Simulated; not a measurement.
# Charge state +1 of H_i (bond centre, by O) in K2MoO4 (C2/m)

Aim: the structure, spin and electronic states of H_i (bond centre, by O) in K2MoO4 (C2/m) with charge +1. The model is a cell of 56 host atoms with 1 H put in.

Program: an electronic-structure code. Level of theory: plane-wave PAW DFT, PBEsol; relaxation and single points of a defect supercell at fixed charge in a uniform background. Results are calculated unless marked as measured.

### 1. The structure

The cell holds 57 atoms: 16 K, 8 Mo, 32 O and 1 H. Cell: a = 9.638 Å, b = 11.282 Å, c = 13.703 Å, α = 44.1°, β = 91.4°, γ = 81.4°. It derives from K2MoO4 (space group C2/m). Nearest the centre at fractional (0.436, 0.715, 0.445): H57 at 0.00 Å, Mo23 at 0.88 Å, O29 at 0.89 Å, O55 at 2.21 Å, O36 at 2.23 Å, O43 at 2.23 Å, K14 at 3.08 Å, K9 at 3.09 Å. The cell carries charge +1.

Screening for the image-charge correction: ε∞ = (2.71, 2.75, 2.72), ε0 = principal values (5.40, 6.49, 13.84), from a response run on this crystal (DFPT, PBEsol) at that run's own cell.

The cell's shortest repeat is 9.6 Å.

### 2. Geometry, PBEsol

Each atom starts 0.05 Å or so off its site in a random direction. Forces are taken at one point at (¼, ¼, ¼). The cell holds 1 electron fewer than the neutral one, with a uniform background that keeps it neutral on the whole.

qp1.relax/input.yaml

```yaml
crystal:
  lattice:
    - [-3.24276049, 6.0559037, 6.76040207]
    - [9.04886798, 0.0, 6.73828767]
    - [12.29162847, 6.0559037, -0.0221144]
  atoms:
    - { symbol: K, position: [0.13761593, 0.62723073, 0.36238407] }
    - { symbol: K, position: [0.13761593, 0.62723073, 0.86238407] }
    - { symbol: K, position: [0.63761593, 0.12723073, 0.36238407] }
    - { symbol: K, position: [0.63761593, 0.12723073, 0.86238407] }
    - { symbol: K, position: [0.36238407, 0.87276927, 0.13761593] }
    - { symbol: K, position: [0.36238407, 0.87276927, 0.63761593] }
    - { symbol: K, position: [0.86238407, 0.37276927, 0.13761593] }
    - { symbol: K, position: [0.86238407, 0.37276927, 0.63761593] }
    - { symbol: K, position: [0.20372179, 0.04731594, 0.29627821] }
    - { symbol: K, position: [0.20372179, 0.04731594, 0.79627821] }
    - { symbol: K, position: [0.70372179, 0.54731594, 0.29627821] }
    - { symbol: K, position: [0.70372179, 0.54731594, 0.79627821] }
    - { symbol: K, position: [0.29627821, 0.45268406, 0.20372179] }
    - { symbol: K, position: [0.29627821, 0.45268406, 0.70372179] }
    - { symbol: K, position: [0.79627821, 0.95268406, 0.20372179] }
    - { symbol: K, position: [0.79627821, 0.95268406, 0.70372179] }
    - { symbol: Mo, position: [0.47504714, 0.29941831, 0.02495286] }
    - { symbol: Mo, position: [0.47504714, 0.29941831, 0.52495286] }
    - { symbol: Mo, position: [0.97504714, 0.79941831, 0.02495286] }
    - { symbol: Mo, position: [0.97504714, 0.79941831, 0.52495286] }
    - { symbol: Mo, position: [0.02495286, 0.20058169, 0.47504714] }
    - { symbol: Mo, position: [0.02495286, 0.20058169, 0.97504714] }
    - { symbol: Mo, position: [0.52495286, 0.70058169, 0.47504714] }
    - { symbol: Mo, position: [0.52495286, 0.70058169, 0.97504714] }
    - { symbol: O, position: [0.41436176, 0.51096924, 0.34694589] }
    - { symbol: O, position: [0.41436176, 0.51096924, 0.84694589] }
    - { symbol: O, position: [0.91436176, 0.01096924, 0.34694589] }
    - { symbol: O, position: [0.91436176, 0.01096924, 0.84694589] }
    - { symbol: O, position: [0.34694589, 0.72772311, 0.41436176] }
    - { symbol: O, position: [0.34694589, 0.72772311, 0.91436176] }
    - { symbol: O, position: [0.84694589, 0.22772311, 0.41436176] }
    - { symbol: O, position: [0.84694589, 0.22772311, 0.91436176] }
    - { symbol: O, position: [0.08563824, 0.98903076, 0.15305411] }
    - { symbol: O, position: [0.08563824, 0.98903076, 0.65305411] }
    - { symbol: O, position: [0.58563824, 0.48903076, 0.15305411] }
    - { symbol: O, position: [0.58563824, 0.48903076, 0.65305411] }
    - { symbol: O, position: [0.15305411, 0.77227689, 0.08563824] }
    - { symbol: O, position: [0.15305411, 0.77227689, 0.58563824] }
    - { symbol: O, position: [0.65305411, 0.27227689, 0.08563824] }
    - { symbol: O, position: [0.65305411, 0.27227689, 0.58563824] }
    - { symbol: O, position: [0.13656592, 0.22467252, 0.36343408] }
    - { symbol: O, position: [0.13656592, 0.22467252, 0.86343408] }
    - { symbol: O, position: [0.63656592, 0.72467252, 0.36343408] }
    - { symbol: O, position: [0.63656592, 0.72467252, 0.86343408] }
    - { symbol: O, position: [0.36343408, 0.27532748, 0.13656592] }
    - { symbol: O, position: [0.36343408, 0.27532748, 0.63656592] }
    - { symbol: O, position: [0.86343408, 0.77532748, 0.13656592] }
    - { symbol: O, position: [0.86343408, 0.77532748, 0.63656592] }
    - { symbol: O, position: [0.47534799, 0.14239928, 0.02465201] }
    - { symbol: O, position: [0.47534799, 0.14239928, 0.52465201] }
    - { symbol: O, position: [0.97534799, 0.64239928, 0.02465201] }
    - { symbol: O, position: [0.97534799, 0.64239928, 0.52465201] }
    - { symbol: O, position: [0.02465201, 0.35760072, 0.47534799] }
    - { symbol: O, position: [0.02465201, 0.35760072, 0.97534799] }
    - { symbol: O, position: [0.52465201, 0.85760072, 0.47534799] }
    - { symbol: O, position: [0.52465201, 0.85760072, 0.97534799] }
    - { symbol: H, position: [0.436133, 0.714567, 0.4445] }
  host:
    repeats: [1, 1, 1]
    atoms:
      - { symbol: K, position: [0.13761593, 0.62723073, 0.36238407] }
      - { symbol: K, position: [0.13761593, 0.62723073, 0.86238407] }
      # ... 54 more atoms of the perfect host
total_charge: 1
basis:
  ecutwfc: 420
  xc_grid: 2
hamiltonian:
  xc: pbesol
kpoints:
  mp_grid: { grid: [1, 1, 1], shift: [0.25, 0.25, 0.25] }
scf:
  occupations: { method: fixed }
  max_iter: 60
output:
  forces: true
  charged_corrections:
    epsilon: [2.71, 2.75, 2.72]
    static_epsilon: [[6.43, 0.0, -0.24], [0.0, 13.84, 0.0], [-0.24, 0.0, 5.46]]
    defect_position: [0.436133, 0.714567, 0.4445]
relax:
  f_tol: 0.02
  max_steps: 80
  random_displacement: { amplitude: 0.05, seed: 5692 }
checkpoint:
  write: "../qp1.relax.run"
  compress: false
  write_wavefunctions: true
  write_every: 100000
```

On the command line:

```bash
$ dft run input.yaml --threads 4 --pin off --max-ram 7536MiB --backend cpu --events-out ev --progress --plain --runs-dir out
```

Numbers of over 12 decimals in the logs are rounded to 6 here.

Output:

```text
[... repeated set-up lines and file paths are left out, and long positions are rounded to six places ...]
Engine: dft, aarch64-unknown-linux-gnu
Pseudopotentials: kind: paw
Pseudopotential: K, paw, valence charge 9, recommended cutoff 420 eV (normal), K.paw
Pseudopotential: Mo, paw, valence charge 14, recommended cutoff 420 eV (normal), Mo.paw
Pseudopotential: O, paw, valence charge 6, recommended cutoff 420 eV (normal), O.paw
Pseudopotential: H, paw, valence charge 1, recommended cutoff 420 eV (normal), H.paw
Functional definition: PBEsol
  exchange = pbesol_x
  correlation = pbesol_c
Crystal: 57 atoms, lattice volume = 1005.578 Å³
Basis set: ecut = 420 eV, 19613 PW (Γ), exchange–correlation on 144×160×192 points (8 copies of the dense FFT grid, shifted against one another)
Bands: 281, of which v1, the nominal top of the filled ones, is band 224 counted from 1 (223 counted from 0)
Symmetry: 1 space group operations
k-points: 1
Non-local potential: K, projectors of the file, l = 0: 3, l = 1: 2, l = 2: 2
Non-local potential: Mo, projectors of the file, l = 0: 3, l = 1: 2, l = 2: 2, l = 3: 1
Non-local potential: O, projectors of the file, l = 0: 2, l = 1: 2, l = 2: 1
Non-local potential: H, projectors of the file, l = 0: 2, l = 1: 1
PAW form: soft (Blöchl's): semilocal exchange-correlation on the pseudo side does not see the compensation charge
PAW frozen core: K, regenerated for the run's functional, and the local potential with it (the file was generated under x = pbe(κ = 0.804, μ = 0.219515), c = pbe(β = 0.066725))
PAW frozen core: Mo, regenerated for the run's functional, and the local potential with it (the file was generated under x = pbe(κ = 0.804, μ = 0.219515), c = pbe(β = 0.066725))
PAW frozen core: O, regenerated for the run's functional, and the local potential with it (the file was generated under x = pbe(κ = 0.804, μ = 0.219515), c = pbe(β = 0.066725))
PAW one-centre angular grid: K, 110 points (default); XC on 64 Gauss nodes
PAW one-centre angular grid: Mo, 590 points (default); XC on 64 Gauss nodes
PAW one-centre angular grid: O, 110 points (default); XC on 64 Gauss nodes
PAW one-centre angular grid: H, 110 points (default); XC on 64 Gauss nodes
Initial density: superposition of atomic densities (neutral atoms scaled as one to the charged cell's electrons: chi_scale 0, normalization atom), corrected by the library's trained network
Initial wavefunctions: pseudopotential atomic-orbital guess
Functional: x = pbesol(κ = 0.804, μ = 0.123457), c = pbesol(β = 0.046)
SCF iter   1: F=—  HF=-82057.638450 eV  |F-HF|=—  |Δ(HF+E_count)|=         —  Δρ=3.89e-1  dr2=7.37e3  ethr=1.77e-3  ⟨swp⟩=17.0  Hψ=2702  notcnv=0  defer=53
preconditioner: auto → Resta (q_TF=auto, 2.384 Å⁻¹)  ε∞=3.8  [insulator: Δε(μ)=0.017 eV  Ē_g=12.889 eV  n_scr=232 (ndim 8)  ℏωp=21.7 eV  f_vac=0.151  ε∞_Penn≈3.8  vacuum switching on, ρ_ref=1.2e-2 e/Å³]
SCF iter   2: F=—  HF=-82388.284764 eV  |F-HF|=—  |Δ(HF+E_count)|=    3.31e2  Δρ=5.09e-1  dr2=9.44e3  ethr=1.77e-3  ⟨swp⟩=22.0  Hψ=4331  notcnv=0  defer=55
SCF iter   3: F=—  HF=-81524.909978 eV  |F-HF|=—  |Δ(HF+E_count)|=    8.63e2  Δρ=1.97e-1  dr2=4.60e2  ethr=1.77e-3  ⟨swp⟩=9.0  Hψ=1917  notcnv=0  defer=55
SCF iter   4: F=—  HF=-81437.087966 eV  |F-HF|=—  |Δ(HF+E_count)|=    8.78e1  Δρ=9.67e-2  dr2=1.02e2  ethr=1.77e-3  ⟨swp⟩=7.0  Hψ=640  notcnv=0  defer=55
SCF iter   5: F=—  HF=-81425.342155 eV  |F-HF|=—  |Δ(HF+E_count)|=    1.17e1  Δρ=8.66e-2  dr2=9.61e1  ethr=1.77e-3  ⟨swp⟩=6.0  Hψ=713  notcnv=0  defer=55
SCF iter   6: F=—  HF=-81414.226314 eV  |F-HF|=—  |Δ(HF+E_count)|=    1.11e1  Δρ=3.43e-2  dr2=1.37e1  ethr=1.77e-3  ⟨swp⟩=6.0  Hψ=706  notcnv=0  defer=54
SCF iter   7: F=—  HF=-81413.624335 eV  |F-HF|=—  |Δ(HF+E_count)|=   6.02e-1  Δρ=1.88e-2  dr2=5.45e0  ethr=1.77e-3  ⟨swp⟩=4.0  Hψ=484  notcnv=0  defer=54
SCF iter   8: F=—  HF=-81412.936681 eV  |F-HF|=—  |Δ(HF+E_count)|=   6.88e-1  Δρ=8.01e-3  dr2=1.07e0  ethr=1.22e-3  ⟨swp⟩=3.0  Hψ=481  notcnv=0  defer=54
SCF iter   9: F=—  HF=-81412.892686 eV  |F-HF|=—  |Δ(HF+E_count)|=   4.40e-2  Δρ=4.59e-3  dr2=3.63e-1  ethr=2.38e-4  ⟨swp⟩=3.0  Hψ=409  notcnv=0  defer=55
SCF iter  10: F=—  HF=-81412.860310 eV  |F-HF|=—  |Δ(HF+E_count)|=   3.24e-2  Δρ=1.71e-3  dr2=5.95e-2  ethr=8.11e-5  ⟨swp⟩=3.0  Hψ=407  notcnv=0  defer=55
SCF iter  11: F=—  HF=-81412.857599 eV  |F-HF|=—  |Δ(HF+E_count)|=   2.71e-3  Δρ=2.01e-3  dr2=5.18e-2  ethr=1.33e-5  ⟨swp⟩=4.0  Hψ=452  notcnv=0  defer=55
SCF iter  12: F=—  HF=-81412.850166 eV  |F-HF|=—  |Δ(HF+E_count)|=   7.43e-3  Δρ=5.07e-4  dr2=5.01e-3  ethr=1.16e-5  ⟨swp⟩=3.0  Hψ=409  notcnv=0  defer=55
SCF iter  13: F=—  HF=-81412.849662 eV  |F-HF|=—  |Δ(HF+E_count)|=   5.03e-4  Δρ=5.29e-4  dr2=3.46e-3  ethr=1.12e-6  ⟨swp⟩=2.0  Hψ=477  notcnv=0  defer=55
SCF iter  14: F=—  HF=-81412.849147 eV  |F-HF|=—  |Δ(HF+E_count)|=   5.15e-4  Δρ=2.35e-4  dr2=7.77e-4  ethr=7.73e-7  ⟨swp⟩=2.0  Hψ=407  notcnv=0  defer=55
SCF iter  15: F=—  HF=-81412.849045 eV  |F-HF|=—  |Δ(HF+E_count)|=   1.02e-4  Δρ=7.34e-5  dr2=6.17e-5  ethr=1.73e-7  ⟨swp⟩=2.0  Hψ=405  notcnv=0  defer=55
SCF iter  16: F=—  HF=-81412.849057 eV  |F-HF|=—  |Δ(HF+E_count)|=   1.21e-5  Δρ=6.06e-5  dr2=4.29e-5  ethr=1.38e-8  ⟨swp⟩=2.0  Hψ=406  notcnv=0  defer=55
SCF iter  17: F=-81412.849054 eV  HF=-81412.849055 eV  |F-HF|=1.09e-6  |Δ(HF+E_count)|=   1.92e-6  Δρ=2.35e-5  dr2=4.73e-6  ethr=2.23e-9  ⟨swp⟩=3.0  Hψ=1129  notcnv=0
SCF 1 converged in 17 iterations: F = -81412.849054 eV  dr2 = 4.73e-6
  greatest PAW one-centre occupation: 0.999 electrons in one spin orbital (limit 2), on the Mo atom at site 23 (counted from 0), in its partial waves of l = 0
relax step   1: F+E_penalty+E_count = -81412.84905421 eV  Δ(F+E_penalty+E_count) = +0.000e0 eV  max|allowed force component| = 9.847e1 eV/Å  Δτ_max = 0.0000 Å  (17 SCF iters, dr2 threshold 1.00e-5 eV, accepted)
[... the SCF cycles and remarks between the steps are left out from here to the last step ...]
relax step   2: F+E_penalty+E_count = -81432.47915049 eV  Δ(F+E_penalty+E_count) = -1.963e1 eV  max|allowed force component| = 1.548e1 eV/Å  Δτ_max = 0.1955 Å  (8 SCF iters, dr2 threshold 1.00e-4 eV, accepted)
relax step   3: F+E_penalty+E_count = -81436.16296967 eV  Δ(F+E_penalty+E_count) = -3.684e0 eV  max|allowed force component| = 8.349e0 eV/Å  Δτ_max = 0.1933 Å  (8 SCF iters, dr2 threshold 1.00e-4 eV, accepted)
relax step   4: F+E_penalty+E_count = -81437.65978029 eV  Δ(F+E_penalty+E_count) = -1.497e0 eV  max|allowed force component| = 3.133e0 eV/Å  Δτ_max = 0.1913 Å  (8 SCF iters, dr2 threshold 1.00e-4 eV, accepted)
[...]
relax step   8: F+E_penalty+E_count = -81440.62842225 eV  Δ(F+E_penalty+E_count) = -1.148e0 eV  max|allowed force component| = 4.415e0 eV/Å  Δτ_max = 0.1967 Å  (7 SCF iters, dr2 threshold 1.00e-4 eV, accepted)
relax step   9: F+E_penalty+E_count = -81441.69020927 eV  Δ(F+E_penalty+E_count) = -1.062e0 eV  max|allowed force component| = 3.144e0 eV/Å  Δτ_max = 0.1947 Å  (6 SCF iters, dr2 threshold 1.00e-4 eV, accepted)
relax step  10: F+E_penalty+E_count = -81442.37090192 eV  Δ(F+E_penalty+E_count) = -6.807e-1 eV  max|allowed force component| = 2.383e0 eV/Å  Δτ_max = 0.1947 Å  (7 SCF iters, dr2 threshold 1.00e-4 eV, accepted)
relax step  11: F+E_penalty+E_count = -81442.68839115 eV  Δ(F+E_penalty+E_count) = -3.175e-1 eV  max|allowed force component| = 7.501e-1 eV/Å  Δτ_max = 0.2000 Å  (8 SCF iters, dr2 threshold 1.00e-4 eV, accepted)
relax step  12: F+E_penalty+E_count = -81442.75134460 eV  Δ(F+E_penalty+E_count) = -6.295e-2 eV  max|allowed force component| = 1.324e0 eV/Å  Δτ_max = 0.1917 Å  (8 SCF iters, dr2 threshold 5.58e-5 eV, accepted)
relax step  13: F+E_penalty+E_count = -81442.81914418 eV  Δ(F+E_penalty+E_count) = -6.780e-2 eV  max|allowed force component| = 5.492e-1 eV/Å  Δτ_max = 0.0652 Å  (6 SCF iters, dr2 threshold 1.00e-4 eV, accepted)
relax step  14: F+E_penalty+E_count = -81442.83505089 eV  Δ(F+E_penalty+E_count) = -1.591e-2 eV  max|allowed force component| = 2.717e-1 eV/Å  Δτ_max = 0.0372 Å  (6 SCF iters, dr2 threshold 5.19e-5 eV, accepted)
relax step  15: F+E_penalty+E_count = -81442.84412212 eV  Δ(F+E_penalty+E_count) = -9.071e-3 eV  max|allowed force component| = 8.938e-2 eV/Å  Δτ_max = 0.0481 Å  (7 SCF iters, dr2 threshold 1.27e-5 eV, accepted)
relax step  16: F+E_penalty+E_count = -81442.83811172 eV  Δ(F+E_penalty+E_count) = +6.010e-3 eV  max|allowed force component| = 1.738e-1 eV/Å  Δτ_max = 0.0541 Å  (9 SCF iters, dr2 threshold 8.65e-7 eV, rejected (line search))
relax step  17: F+E_penalty+E_count = -81442.84808839 eV  Δ(F+E_penalty+E_count) = -3.966e-3 eV  max|allowed force component| = 3.977e-2 eV/Å  Δτ_max = 0.0271 Å  (11 SCF iters, accepted)
relax step  18: F+E_penalty+E_count = -81442.84829462 eV  Δ(F+E_penalty+E_count) = -2.062e-4 eV  max|allowed force component| = 6.314e-2 eV/Å  Δτ_max = 0.0515 Å  (10 SCF iters, accepted)
relax step  19: F+E_penalty+E_count = -81442.84986743 eV  Δ(F+E_penalty+E_count) = -1.573e-3 eV  max|allowed force component| = 3.031e-2 eV/Å  Δτ_max = 0.0206 Å  (8 SCF iters, dr2 threshold 7.89e-7 eV, accepted)
relax step  20: F+E_penalty+E_count = -81442.84998513 eV  Δ(F+E_penalty+E_count) = -1.177e-4 eV  max|allowed force component| = 5.635e-2 eV/Å  Δτ_max = 0.0068 Å  (8 SCF iters, accepted)
relax step  21: F+E_penalty+E_count = -81442.85018581 eV  Δ(F+E_penalty+E_count) = -2.007e-4 eV  max|allowed force component| = 1.623e-2 eV/Å  Δτ_max = 0.0046 Å  (6 SCF iters, dr2 threshold 7.32e-7 eV, accepted)
iter 1 solved again at ethr=2.30e-11 eV; its pass at ethr=3.10e-3 eV (dr2=1.03e-7 eV) is discarded
SCF iter   1: F=—  HF=-81442.850170 eV  |F-HF|=—  |Δ(HF+E_count)|=         —  Δρ=3.13e-6  dr2=1.03e-7  ethr=2.30e-11  ⟨swp⟩=1.0  Hψ=679  notcnv=0  defer=53
SCF iter   2: F=-81442.850186 eV  HF=-81442.850186 eV  |F-HF|=2.38e-8  |Δ(HF+E_count)|=   1.59e-5  Δρ=1.88e-6  dr2=4.59e-8  ethr=2.23e-11  ⟨swp⟩=3.0  Hψ=960  notcnv=0
SCF 22 converged in 2 iterations: F = -81442.850186 eV  dr2 = 4.59e-8
relax step  22: F+E_penalty+E_count = -81442.85018583 eV  Δ(F+E_penalty+E_count) = -2.190e-8 eV  max|allowed force component| = 1.617e-2 eV/Å  Δτ_max = 0.0000 Å  (2 SCF iters, accepted)
NSCF: frozen V_eff on 1 k-points
the band table was solved once a step of the walk had ended and its energy, with any forces and stress, was formed, with the checks that follow a solve (1188 applications of the Hamiltonian). They found nothing against the state; [...]
SCF converged after 2 iterations
Free energy (F): -81442.850186 eV
Harris-Foulkes:  -81442.850186 eV  (|F-HF|=2.38e-8)
Internal energy: -81442.850186 eV  (E = F + TS)
E sigma→0 (E₀):  -81442.850186 eV
Fermi energy:    3.518014 eV
--- Per-component energies (eV) ---
  E_band       = -4253.823579
  E_kinetic    = 13149.478908
  E_local      = -36440.384860  (includes V_loc(G=0)·N_el)
  E_nonlocal   = 2903.669074
  E_hartree    = 13154.051950
  E_xc         = -5913.867006
  E_vxc        = -7419.227581  (∫ρ·V_xc dr)
  E_paw        = -42198.904195  (= ΣΔE_a)
  E_vpaw       = -2755.539573  (= ΣTr[D̂ρ^β])
  E_aug_tail   = 0.077506  (compensation charges beyond the density's cutoff)
  E_ewald      = -26101.501334
  E_core_change = 4.529770  (= ΣΔE_core)
  E_smearing   = -0.000000  (= −TS)
  E_closure    = -0.000000  (closes the sum)
  E_deformation_potential = 13.101822  (in the stress; not in F)
  Σ components = -81442.850186   (vs F -81442.850186, Δ=0.00e0)
--- Forces (eV/Å), atoms counted from 1 ---
  atom   1  K      0.00002995    -0.00158123     0.00026135
  atom   2  K      0.00051010     0.00096587     0.00066141
  [... 2 atoms left out ...]
  atom   5  K      0.00043028    -0.00080128    -0.00085002
  [... 3 atoms left out ...]
  atom   9  K      0.00003474    -0.00205040     0.00015401
  [... 4 atoms left out ...]
  atom  14  K      0.00088499    -0.00008661    -0.00060826
  [... 8 atoms left out ...]
  atom  23  Mo    -0.00139218     0.00445338     0.00348320
  [... 1 atom left out ...]
  atom  25  O     -0.01216353     0.00307839    -0.00528668
  [... 3 atoms left out ...]
  atom  29  O      0.01616605    -0.00605500     0.00521709
  [... 6 atoms left out ...]
  atom  36  O      0.00157581     0.00119627    -0.00031330
  [... 6 atoms left out ...]
  atom  43  O      0.00029580    -0.00150438    -0.00028543
  [... 11 atoms left out ...]
  atom  55  O      0.00130115    -0.00029863    -0.00053732
  [... 1 atom left out ...]
  atom  57  H     -0.00397312     0.00110411    -0.00039796
  max |Σ_I F_I| component: 4.79e-5 eV/Å
--- Charged-cell corrections in eV (Makov–Payne, q = +1.000 e, ε = [[6.430, 0.000, -0.240], [0.000, 13.840, 0.000], [-0.240, 0.000, 5.460]]) ---
  F (periodic)     = -81442.850186  (uncorrected; the corrections below are reported, never added to it)
  E_corr1          = +0.250368  (monopole, q²α_M/2ε̄L, of the cell on which ε is isotropic)
  F Makov-Payne    = -81442.599818  (F + E_corr1; no measured alignment; for a localised charge, not one spread in a band: unchecked)
  no potential alignment in this run, which stands beside a crystal: run the host's input off dft write-host-input, and read the two finished runs by dft place-levels (neither reads a slab, a wire or a sheet, whose cell leaves a vacuum)
--- Band table (eV) ---
  k-point 0: bands = ["-57.2778", "-56.9620", "-56.5170", "-56.4929", [... 273 left out ...] "12.0070", "12.0574", "12.1138", "12.1559"]
--- Relaxed structure (22 steps of the walk, 21 accepted, 0 SCFs on fresh bases) ---
  F+E_penalty+E_count = -81442.85018583 eV   max|allowed force component| = 1.617e-2 eV/Å
  atoms:
    - { symbol: K, position: [0.102145, 0.644631, 0.347150] }
    - { symbol: K, position: [0.139916, 0.625075, 0.866029] }
    [... 2 atoms left out ...]
    - { symbol: K, position: [0.347180, 0.905744, 0.102976] }
    [... 3 atoms left out ...]
    - { symbol: K, position: [0.204505, 0.052420, 0.294156] }
    [... 4 atoms left out ...]
    - { symbol: K, position: [0.290032, 0.453540, 0.706346] }
    [... 8 atoms left out ...]
    - { symbol: Mo, position: [0.539241, 0.696274, 0.478575] }
    [... 1 atom left out ...]
    - { symbol: O, position: [0.401926, 0.528088, 0.364556] }
    [... 3 atoms left out ...]
    - { symbol: O, position: [0.366020, 0.707877, 0.405716] }
    [... 6 atoms left out ...]
    - { symbol: O, position: [0.592391, 0.493811, 0.658171] }
    [... 6 atoms left out ...]
    - { symbol: O, position: [0.668320, 0.707743, 0.386541] }
    [... 11 atoms left out ...]
    - { symbol: O, position: [0.515934, 0.864843, 0.464911] }
    [... 1 atom left out ...]
    - { symbol: H, position: [0.382043, 0.626000, 0.387664] }
```

It took 5.4 min on 4 threads of Arm Neoverse V1, shared host; peak memory 1.9 GiB.

[end of part 1 of 2]

[Logs are printed without paths, hosts, clocks, repeated set-up lines and the standing remarks that a program may print on its own settings, such as how far it seeks lower states.]

[Hosts, paths, dates, database ids (printed as entryN), source tags and the programs' standing remarks are cut or masked in the printed files.]

[A defect's name tells the site on which it was built; relaxed atoms can leave that site.]

[For some hosts the program warned that the k-mesh of the response run may be too coarse for force constants and the static dielectric constant; such warnings are not shown here.]
